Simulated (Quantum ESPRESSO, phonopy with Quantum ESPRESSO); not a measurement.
# Grüneisen parameters and expansion of BeS (F-43m), part 6 of 8

Aim: how the vibrations of BeS shift with volume, and the expansion that follows.

What experiment has found for this phase:
- heat capacity C_P per formula unit 34.2 J/mol/K and bulk modulus 105 GPa near room temperature (given in “High-Throughput Prediction of Finite-Temperature Properties using the Quasi-Harmonic Approximation”, 2016, arXiv:1603.06924)

Quantum ESPRESSO 7.5; DFT LDA, scalar-relativistic, plane waves, GBRV ultrasoft pseudopotentials.

So far. Step 5 (Born charges and dielectric tensor): The Born charges sum to zero within 0.0056 e; the rest is removed before use. Acoustic frequencies in this log differ from zero by the error of the sum rule, which ph.x does not impose. Step 6 (Forces on a displaced cell): At this level the gap is 2.81 eV on the k-mesh of the self-consistent run, which can miss the band edges.

The database entry behind the starting cell differs from later determinations by our own check (0.1 to 0.3 % short, probably kX units), so it need not match the best structure at ambient conditions.

## (8) Lattice dynamics at this volume, V/V0 1

This step: DFT LDA, scalar-relativistic, plane waves, GBRV ultrasoft pseudopotentials (phonopy with Quantum ESPRESSO 4.10.0 / 7.5).

The job ended after 2.3 min (8 threads of Arm Neoverse N1, shared host; 17 min of CPU time).

This step gave:

| Quantity | Value |
| --- | --- |
| point group | -43m |
| highest frequency | 681.1 cm⁻¹ |
| Debye temperature from the second moment | 850 K |
| lowest frequency on the path | 0 cm⁻¹ |
| zero-point energy | 0.1552 eV/cell |
| Γ frequencies | 0, 0, 0, 593.9, 593.9, 593.9 cm⁻¹ (negative: imaginary) |

Phonopy, LO-TO term from ph.x's tensors. Phonon branches along the path, in cm⁻¹:

| point | branch 1 | branch 2 | branch 3 | branch 4 | branch 5 | branch 6 |
| --- | --- | --- | --- | --- | --- | --- |
| Γ | 0 | 0 | 0 | 594 | 594 | 681 |
| halfway | 154 | 154 | 264 | 570 | 570 | 679 |
| X | 229 | 229 | 377 | 542 | 542 | 675 |
| halfway | 225 | 250 | 370 | 545 | 548 | 665 |
| U | 212 | 288 | 353 | 554 | 564 | 639 |
| jump to K | 212 | 288 | 353 | 554 | 564 | 639 |
| halfway | 130 | 194 | 271 | 582 | 585 | 649 |
| Γ | 0 | 0 | 0 | 594 | 594 | 681 |
| halfway | 113 | 113 | 256 | 586 | 586 | 660 |
| L | 162 | 162 | 374 | 576 | 576 | 631 |
| halfway | 194 | 248 | 358 | 564 | 588 | 617 |
| W | 262 | 265 | 346 | 548 | 591 | 617 |
| halfway | 245 | 246 | 364 | 545 | 558 | 655 |
| X | 229 | 229 | 377 | 542 | 542 | 675 |

The phonon branches as a text plot (rows in cm⁻¹):

```
    667 |****************        ************                ****
    639 |                **   ***            ********       *
    610 |                  ***                       *******
    582 |*******           **********************************
    553 |       ************                          ***********
    525 |
    497 |
    468 |
    440 |
    411 |
    383 |          *****                         ****         ***
    355 |         *     ****                   **    *********
    326 |                   **
    298 |       **        **  **             **
    270 |     **        **  **  *           *          ******
    241 |            ***      **                      * **   ****
    213 |    *    ***  ****      **        *         * *
    184 |       **         ***  *                   ***
    156 |     **              ** ****          ******
    128 |  ***                  *        **  **
     99 |                        ****      **
     71 | ***                      ***  ***
     43 | *                          *  *
     14 |*                            **
         Γ           X  U|K            Γ         L        W     X
```

Harmonic. Thermo, by row:

| T (K) | F_vib (meV/atom) | S (J/mol-atom/K) | C_V (J/mol-atom/K) |
| --- | --- | --- | --- |
| 0 | 77.61 | 0 | 0 |
| 50 | 77.56 | 0.448 | 1.374 |
| 100 | 76.81 | 2.674 | 5.59 |
| 150 | 74.65 | 5.704 | 9.548 |
| 200 | 70.86 | 8.935 | 12.97 |
| 250 | 65.4 | 12.13 | 15.66 |
| 300 | 58.32 | 15.18 | 17.69 |
| 350 | 49.71 | 18.02 | 19.18 |
| 400 | 39.68 | 20.66 | 20.29 |
| 450 | 28.33 | 23.1 | 21.12 |
| 500 | 15.77 | 25.36 | 21.76 |
| 550 | 2.08 | 27.45 | 22.26 |
| 600 | -12.66 | 29.41 | 22.65 |
| 650 | -28.38 | 31.23 | 22.96 |
| 700 | -45.01 | 32.95 | 23.22 |
| 750 | -62.51 | 34.55 | 23.43 |
| 800 | -80.81 | 36.07 | 23.6 |
| 850 | -99.88 | 37.51 | 23.75 |
| 900 | -119.7 | 38.87 | 23.87 |
| 950 | -140.2 | 40.16 | 23.98 |
| 1000 | -161.3 | 41.4 | 24.07 |

The modes has structure finer than the step of the table below, so its rows give means over 25 cm⁻¹, whole bins alone (the curve runs from -10 to 712 cm⁻¹). Peaks (cm⁻¹: height): Be 579.9: 0.0496, 625.3: 0.0176; S 216.9: 0.0133, 348.5: 0.0228, 579.9: 0.0105.

Phonopy on the run's constants, 21x21x21 mesh, Gaussian sigma 5.2 cm⁻¹. Table of modes by wavenumber; means over each step; values in 1/cm⁻¹/cell:

| wavenumber (cm⁻¹) | Be | S |
| --- | --- | --- |
| 25 | 3.3e-5 | 1.2e-4 |
| 50 | 1.4e-4 | 5.0e-4 |
| 75 | 3.1e-4 | 0.00112 |
| 100 | 6.0e-4 | 0.00220 |
| 125 | 0.00103 | 0.00392 |
| 150 | 0.00187 | 0.00735 |
| 175 | 0.00291 | 0.0119 |
| 200 | 0.00300 | 0.0127 |
| 225 | 0.00272 | 0.0124 |
| 250 | 0.00172 | 0.00927 |
| 275 | 0.00137 | 0.00865 |
| 300 | 5.4e-4 | 0.00417 |
| 325 | 5.1e-4 | 0.00669 |
| 350 | 5.1e-4 | 0.0178 |
| 375 | 5.3e-5 | 0.00386 |
| 400 | 0 | 6.3e-6 |
| 425 | 0 | 0 |
| 450 | 0 | 0 |
| 475 | 0 | 0 |
| 500 | 0 | 0 |
| 525 | 3.0e-4 | 7.4e-5 |
| 550 | 0.0170 | 0.00405 |
| 575 | 0.0397 | 0.00850 |
| 600 | 0.0101 | 0.00168 |
| 625 | 0.0152 | 1.0e-3 |
| 650 | 0.0129 | 0.00105 |
| 675 | 0.00740 | 9.5e-4 |

No LO-TO term. The modes at Γ (shares of kinetic energy by element, %):

| mode | frequency (cm⁻¹) | symmetry | Be % | S % |
| --- | --- | --- | --- | --- |
| 1 | 0.0 | T2 | 22 | 78 |
| 2 | 0.0 | T2 | 22 | 78 |
| 3 | 0.0 | T2 | 22 | 78 |
| 4 | 593.9 | T2 | 78 | 22 |
| 5 | 593.9 | T2 | 78 | 22 |
| 6 | 593.9 | T2 | 78 | 22 |

Displacements in mode 5 (593.9 cm⁻¹), the largest set to 1:
```
Be1  0.00  1.00 -0.02
S2   0.00 -0.28  0.01
```

No mode is imaginary beyond numerical noise along the path.

The time given is that of the 2 pw.x runs on displaced cells behind this step.

## (9) Ground state at this cell, V/V0 1.015

A tight ground state at this cell gives the energy of this member; its pressure is the stress at this cutoff, which can carry an offset from the finite basis.

This step: DFT LDA, scalar-relativistic, plane waves, GBRV ultrasoft pseudopotentials (Quantum ESPRESSO 7.5).

System of this step: BeS. It takes space group F-43m (No. 216, cubic). The conventional cell has a = 4.821 Å, b = 4.821 Å, c = 4.821 Å, α = 90.00°, β = 90.00°, γ = 90.00°. Be has 4 S at 2.09 Å nearest. S has 4 Be at 2.09 Å nearest. Farther neighbours and most contacts between anions are not listed.

Input file scf.in:

```
 &control
    calculation='scf',
    prefix='x',
    outdir='./tmp',
    pseudo_dir='./pseudo',
    tprnfor=.true.,
    tstress=.true.,
 /
 &system
    ibrav=0,
    nat=2,
    ntyp=2,
    ecutwfc=45.0,
    ecutrho=270.0,
    occupations='fixed',
    nbnd=7,
 /
 &electrons
    conv_thr=1.0d-12,
    mixing_beta=0.7,
    electron_maxstep=100,
 /
ATOMIC_SPECIES
 Be      9.0122  Be.upf
 S      32.0600  S.upf
CELL_PARAMETERS angstrom
     0.000000000    2.410302418    2.410302418
     2.410302418    0.000000000    2.410302418
     2.410302418    2.410302418    0.000000000
ATOMIC_POSITIONS crystal
 Be     0.000000000   0.000000000   0.000000000
 S      0.250000000   0.250000000   0.250000000
K_POINTS automatic
 8 8 8 0 0 0
```

Command:

```sh
$ OMP_NUM_THREADS=1 mpirun -n 8 pw.x -nk 8 -in scf.in > scf.out
```

Output:

```text
[banner, memory and clock lines left out]
Program PWSCF v.7.5

     Message from routine setup:
     using ibrav=0 with symmetry is DISCOURAGED, use correct ibrav instead

     G-vector sticks info

     bravais-lattice index     =            0
     lattice parameter (alat)  =       6.4415  a.u.
     unit-cell volume          =     188.9910 (a.u.)^3
     number of atoms/cell      =            2
     number of atomic types    =            2
     number of electrons       =        10.00
[...]
atom    2 type  2   force =     0.00000000    0.00000000    0.00000000

     Total force =     0.000000     Total SCF correction =     0.000000

     Computing stress (Cartesian axis) and pressure

          total   stress  (Ry/bohr**3)                   (kbar)     P=      -14.88
  -0.00010118   0.00000000   0.00000000          -14.88        0.00        0.00
   0.00000000  -0.00010118  -0.00000000            0.00      -14.88       -0.00
   0.00000000   0.00000000  -0.00010118            0.00        0.00      -14.88

     XML data file, charge density, pseudopotentials, collected wavefunctions
[key lines of the parts left out:]
!    total energy              =     -52.24991571 Ry
convergence has been achieved in  10 iterations
```

Run time: 3.1 s. Hardware: 8 MPI ranks.

At this level the gap is 2.86 eV on the k-mesh of the self-consistent run, which can miss the band edges.

## (10) Zone-centre response

In a polar crystal the Born charges and ε∞ give the long-range dipole term that a finite supercell misses. They are those of this k-mesh and were not tested on a denser one; where the gap is small they converge slowly, and the LO modes with them.

Input file ph.in:

```
phonons
 &inputph
    prefix='x',
    outdir='./tmp',
    fildyn='x.dyn',
    tr2_ph=1.0d-18,
    epsil=.true.,
 /
0.000000000 0.000000000 0.000000000
```

scf.in is that of step 9.

Command:

```sh
$ OMP_NUM_THREADS=1 mpirun -n 8 ph.x -nk 8 -in ph.in > ph.out
```

Output:

```text
[banner, memory and clock lines left out]
Program PHONON v.7.5

     ./tmp/x.save/

     IMPORTANT: XC functional enforced from input :
     Exchange-correlation= PZ
                           (   1   1   0   0   0   0   0)
     Any further DFT definition will be discarded
     Please, verify this is what you really want

     G-vector sticks info

     Reading collected, re-writing distributed wavefunctions in ./tmp/

     Number and degeneracy of irreps per q-point
       N         xq(1)         xq(2)         xq(3)   N irreps
[...]
freq (    1) =      -0.310365 [THz] =     -10.352649 [cm-1]
     freq (    2) =      -0.310365 [THz] =     -10.352649 [cm-1]
     freq (    3) =      -0.310365 [THz] =     -10.352649 [cm-1]
     freq (    4) =      17.413500 [THz] =     580.851828 [cm-1]
     freq (    5) =      17.413500 [THz] =     580.851828 [cm-1]
     freq (    6) =      17.413500 [THz] =     580.851828 [cm-1]
 **************************************************************************

     Mode symmetry, T_d (-43m)  point group:

     freq (   1-   3) =        -10.4  [cm-1]   --> T_2  G_15 P_4   I+R
     freq (   4-   6) =        580.9  [cm-1]   --> T_2  G_15 P_4   I+R
```

It took 37 s on 8 MPI ranks; 4.9 min of CPU time.

ε∞:

```
5.44 0.00 0.00
0.00 5.44 0.00
0.00 0.00 5.44
```

The Born charges sum to zero within 0.0060 e; the rest is removed before use. Acoustic frequencies in this log differ from zero by the error of the sum rule, which ph.x does not impose.

## (11) Forces on a displaced cell

One atom (for the harmonic constants) or a pair of atoms (for the cubic ones) is moved by a few hundredths of an ångström; the forces on all atoms give a column of force constants. The threshold is tight because the forces are small.

System of this step: BeS. Symmetry: Cm, No. 8, monoclinic system. Conventional cell: a = 11.808 Å, b = 6.817 Å, c = 6.817 Å, α = 90.00°, β = 125.26°, γ = 90.00°. Nearest to Be lie 4 S at 2.07 to 2.10 Å. Be has 4 S at 2.09 Å nearest. Nearest to Be lie 4 S at 2.09 Å. Nearest to Be lie 4 S at 2.09 Å. Farther neighbours and most contacts between anions are not listed.

Input file disp-00001.in:

```
 &control
    calculation='scf',
    prefix='x',
    outdir='./tmp',
    pseudo_dir='./pseudo',
    tprnfor=.true.,
    disk_io='none',
 /
 &system
    ibrav=0,
    nat=16,
    ntyp=2,
    ecutwfc=45.0,
    ecutrho=270.0,
    occupations='fixed',
    nbnd=42,
 /
 &electrons
    conv_thr=1.0d-11,
    mixing_beta=0.7,
    electron_maxstep=100,
 /
ATOMIC_SPECIES
 Be      9.0122  Be.upf
 S      32.0600  S.upf
CELL_PARAMETERS angstrom
     0.000000000    4.820604835    4.820604835
     4.820604835    0.000000000    4.820604835
     4.820604835    4.820604835    0.000000000
ATOMIC_POSITIONS crystal
 Be     0.002933685   0.000000000   0.000000000
 Be     0.500000000   0.000000000   0.000000000
 Be     0.000000000   0.500000000   0.000000000
 Be     0.500000000   0.500000000   0.000000000
 Be     0.000000000   0.000000000   0.500000000
 Be     0.500000000   0.000000000   0.500000000
 Be     0.000000000   0.500000000   0.500000000
 Be     0.500000000   0.500000000   0.500000000
 S      0.125000000   0.125000000   0.125000000
 S      0.625000000   0.125000000   0.125000000
 S      0.125000000   0.625000000   0.125000000
 S      0.625000000   0.625000000   0.125000000
 S      0.125000000   0.125000000   0.625000000
 S      0.625000000   0.125000000   0.625000000
 S      0.125000000   0.625000000   0.625000000
 S      0.625000000   0.625000000   0.625000000
K_POINTS automatic
 3 3 3 0 0 0
```

Command:

```sh
$ OMP_NUM_THREADS=1 mpirun -n 4 pw.x -nk 4 -in disp-00001.in > disp-00001.out
```

Output:

```text
[banner, memory and clock lines left out]
Program PWSCF v.7.5

     Message from routine setup:
     using ibrav=0 with symmetry is DISCOURAGED, use correct ibrav instead

     G-vector sticks info

     bravais-lattice index     =            0
     lattice parameter (alat)  =      12.8830  a.u.
     unit-cell volume          =    1511.9283 (a.u.)^3
     number of atoms/cell      =           16
     number of atomic types    =            2
     number of electrons       =        80.00
[...]
atom    1 type  1   force =    -0.00023051   -0.00542334   -0.00542334
     atom    2 type  1   force =     0.00000349    0.00078640    0.00078640
     atom    3 type  1   force =     0.00037755   -0.00054201    0.00041095
[...]
atom   15 type  2   force =    -0.00001877   -0.00000859   -0.00000859
     atom   16 type  2   force =     0.00001829   -0.00000838   -0.00000838

     Total force =     0.009146     Total SCF correction =     0.000001
     Message from routine punch:
     Nothing written, as per user request (disk_io='none')
[key lines of the parts left out:]
!    total energy              =    -417.99739473 Ry
convergence has been achieved in  19 iterations
```

It took 2.3 min on 4 MPI ranks; 9.1 min of CPU time.

## (12) Lattice dynamics at this volume, V/V0 1.015

This step: DFT LDA, scalar-relativistic, plane waves, GBRV ultrasoft pseudopotentials (phonopy with Quantum ESPRESSO 4.10.0 / 7.5).

Wall time 2.3 min (8 threads); 17 min of CPU time.

No mode is imaginary beyond numerical noise along the path. The highest zone-centre mode (no LO–TO term) moved by -2.1 % for a volume change of +1.5 %.

The time given is that of the 2 pw.x runs on displaced cells behind this step.

## (13) Ground state at this cell, V/V0 0.985

A tight ground state at this cell gives the energy of this member; its pressure is the stress at this cutoff, which can carry an offset from the finite basis.

This step: DFT LDA, scalar-relativistic, plane waves, GBRV ultrasoft pseudopotentials (Quantum ESPRESSO 7.5).

System of this step: BeS. Symmetry: F-43m, No. 216, cubic system. Conventional cell: a = 4.773 Å, b = 4.773 Å, c = 4.773 Å, α = 90.00°, β = 90.00°, γ = 90.00°. Be has 4 S at 2.07 Å nearest. S has 4 Be at 2.07 Å nearest. Farther neighbours and most contacts between anions are not listed.

scf.in, as its differences from that of step 10:

```diff
@@ -26,5 +26,5 @@
 CELL_PARAMETERS angstrom
-     0.000000000    2.410302418    2.410302418
-     2.410302418    0.000000000    2.410302418
-     2.410302418    2.410302418    0.000000000
+     0.000000000    2.386317718    2.386317718
+     2.386317718    0.000000000    2.386317718
+     2.386317718    2.386317718    0.000000000
 ATOMIC_POSITIONS crystal
```

Command:

```sh
$ OMP_NUM_THREADS=1 mpirun -n 8 pw.x -nk 8 -in scf.in > scf.out
```

Output:

```text
[banner, memory and clock lines left out]
Program PWSCF v.7.5

     Message from routine setup:
     using ibrav=0 with symmetry is DISCOURAGED, use correct ibrav instead

     G-vector sticks info

     bravais-lattice index     =            0
     lattice parameter (alat)  =       6.3774  a.u.
     unit-cell volume          =     183.4051 (a.u.)^3
     number of atoms/cell      =            2
     number of atomic types    =            2
     number of electrons       =        10.00
[...]
atom    2 type  2   force =     0.00000000   -0.00000000    0.00000000

     Total force =     0.000000     Total SCF correction =     0.000000

     Computing stress (Cartesian axis) and pressure

          total   stress  (Ry/bohr**3)                   (kbar)     P=       15.77
   0.00010720   0.00000000   0.00000000           15.77        0.00        0.00
  -0.00000000   0.00010720   0.00000000           -0.00       15.77        0.00
   0.00000000   0.00000000   0.00010720            0.00        0.00       15.77

     XML data file, charge density, pseudopotentials, collected wavefunctions
[key lines of the parts left out:]
!    total energy              =     -52.24989811 Ry
convergence has been achieved in  11 iterations
```

Elapsed: 3.2 s, on 8 MPI ranks.

The run ends at a pressure of 1.58 GPa.

## (14) Born charges and dielectric tensor

In a polar crystal the Born charges and ε∞ give the long-range dipole term that a finite supercell misses. They are those of this k-mesh and were not tested on a denser one; where the gap is small they converge slowly, and the LO modes with them.

ph.in is that of step 10.

scf.in is that of step 13.

Command:

```sh
$ OMP_NUM_THREADS=1 mpirun -n 8 ph.x -nk 8 -in ph.in > ph.out
```

Output:

```text
[banner, memory and clock lines left out]
Program PHONON v.7.5

     ./tmp/x.save/

     IMPORTANT: XC functional enforced from input :
     Exchange-correlation= PZ
                           (   1   1   0   0   0   0   0)
     Any further DFT definition will be discarded
     Please, verify this is what you really want

     G-vector sticks info

     Reading collected, re-writing distributed wavefunctions in ./tmp/

     Number and degeneracy of irreps per q-point
       N         xq(1)         xq(2)         xq(3)   N irreps
[...]
freq (    1) =       0.088149 [THz] =       2.940320 [cm-1]
     freq (    2) =       0.088149 [THz] =       2.940320 [cm-1]
     freq (    3) =       0.088149 [THz] =       2.940320 [cm-1]
     freq (    4) =      18.183426 [THz] =     606.533820 [cm-1]
     freq (    5) =      18.183426 [THz] =     606.533820 [cm-1]
     freq (    6) =      18.183426 [THz] =     606.533820 [cm-1]
 **************************************************************************

     Mode symmetry, T_d (-43m)  point group:

     freq (   1-   3) =          2.9  [cm-1]   --> T_2  G_15 P_4   I+R
     freq (   4-   6) =        606.5  [cm-1]   --> T_2  G_15 P_4   I+R
```

Elapsed: 36 s, on 8 MPI ranks.

ε∞:

```
5.50 0.00 0.00
0.00 5.50 0.00
0.00 0.00 5.50
```

The Born charges sum to zero within 0.0052 e; the rest is removed before use. Acoustic frequencies in this log differ from zero by the error of the sum rule, which ph.x does not impose.

## (15) Forces on a displaced cell

One atom (for the harmonic constants) or a pair of atoms (for the cubic ones) is moved by a few hundredths of an ångström; the forces on all atoms give a column of force constants. The threshold is tight because the forces are small.

System of this step: BeS. Symmetry: Cm, No. 8, monoclinic system. Conventional cell: a = 11.691 Å, b = 6.750 Å, c = 6.750 Å, α = 90.00°, β = 125.26°, γ = 90.00°. Nearest to Be lie 4 S at 2.05 to 2.08 Å. Nearest to Be lie 4 S at 2.07 Å. Be has 4 S at 2.07 Å nearest. Nearest to Be lie 4 S at 2.07 Å. Farther neighbours and most contacts between anions are not listed.

disp-00001.in, as its differences from that of step 11:

```diff
@@ -26,7 +26,7 @@
 CELL_PARAMETERS angstrom
-     0.000000000    4.820604835    4.820604835
-     4.820604835    0.000000000    4.820604835
-     4.820604835    4.820604835    0.000000000
+     0.000000000    4.772635436    4.772635436
+     4.772635436    0.000000000    4.772635436
+     4.772635436    4.772635436    0.000000000
 ATOMIC_POSITIONS crystal
- Be     0.002933685   0.000000000   0.000000000
+ Be     0.002963171   0.000000000   0.000000000
  Be     0.500000000   0.000000000   0.000000000
```

Command:

```sh
$ OMP_NUM_THREADS=1 mpirun -n 4 pw.x -nk 4 -in disp-00001.in > disp-00001.out
```

Output:

```text
[banner, memory and clock lines left out]
Program PWSCF v.7.5

     Message from routine setup:
     using ibrav=0 with symmetry is DISCOURAGED, use correct ibrav instead

     G-vector sticks info

     bravais-lattice index     =            0
     lattice parameter (alat)  =      12.7548  a.u.
     unit-cell volume          =    1467.2408 (a.u.)^3
     number of atoms/cell      =           16
     number of atomic types    =            2
     number of electrons       =        80.00
[...]
atom    1 type  1   force =    -0.00025307   -0.00587423   -0.00587423
     atom    2 type  1   force =     0.00000341    0.00079613    0.00079613
     atom    3 type  1   force =     0.00038059   -0.00054439    0.00041761
[...]
atom   15 type  2   force =    -0.00001935   -0.00000965   -0.00000965
     atom   16 type  2   force =     0.00001876   -0.00000939   -0.00000939

     Total force =     0.009970     Total SCF correction =     0.000001
     Message from routine punch:
     Nothing written, as per user request (disk_io='none')
[key lines of the parts left out:]
!    total energy              =    -417.99709910 Ry
convergence has been achieved in  17 iterations
```

Elapsed: 2.1 min, on 4 MPI ranks.

[end of part 6 of 8]

[Logs are printed without paths, hosts, clocks, repeated set-up lines and the standing remarks that a program may print on its own settings, such as how far it seeks lower states.]

[Hosts, paths, dates, database ids (printed as entryN), source tags and the programs' standing remarks are cut or masked in the printed files.]

[A step with changed settings may run another functional than the one named; its input shows which.]

[Of the runs on displaced cells, only some may be shown.]
